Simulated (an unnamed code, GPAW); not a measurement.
# Locating the muon in NaBF4

Positive muons stop in NaBF4. The zero-field polarisation below is simulated for a site relaxed by PBE, from the dipoles of the nearest spin-1/2 nuclei alone.

Zero field, powder, muon with the nuclei of the cluster table alone, static positions. The muon polarisation, P(t) by time:

| time (μs) | muon polarisation, P(t) |
| --- | --- |
| 0.0 | 1 |
| 0.5 | 0.561 |
| 1.0 | 0.126 |
| 1.5 | 0.439 |
| 2.0 | 0.645 |
| 2.5 | 0.338 |
| 3.0 | 0.277 |
| 3.5 | 0.455 |
| 4.0 | 0.264 |
| 4.5 | 0.153 |
| 5.0 | 0.547 |
| 5.5 | 0.614 |
| 6.0 | 0.121 |
| 6.5 | 0.147 |
| 7.0 | 0.724 |
| 7.5 | 0.677 |
| 8.0 | 0.158 |
| 8.5 | 0.239 |
| 9.0 | 0.605 |
| 9.5 | 0.471 |
| 10.0 | 0.313 |
| 10.5 | 0.501 |
| 11.0 | 0.421 |
| 11.5 | 0.182 |
| 12.0 | 0.532 |
| 12.5 | 0.927 |
| 13.0 | 0.510 |
| 13.5 | 0.0800 |
| 14.0 | 0.462 |
| 14.5 | 0.755 |
| 15.0 | 0.344 |

**Question.** Which nuclei are coupled to the muon, and how far away are they?

The cluster is ¹⁹F at 1.10 Å and ¹⁹F at 1.22 Å. The muon's nearest atoms: F 1.10 Å, F 1.22 Å, B 2.25 Å, B 2.29 Å. Other geometries may fit nearly as well.

The run (unnamed code, relaxation of atoms, PBE, Na4B4HF16, 25 atoms, charge +1, k-mesh 2×2×1, cutoff 420 eV) took 30 s on 4 threads of Arm Neoverse V1, shared host.

[Hosts, paths, dates, database ids (printed as entryN), source tags and the programs' standing remarks are cut or masked in the printed files.]
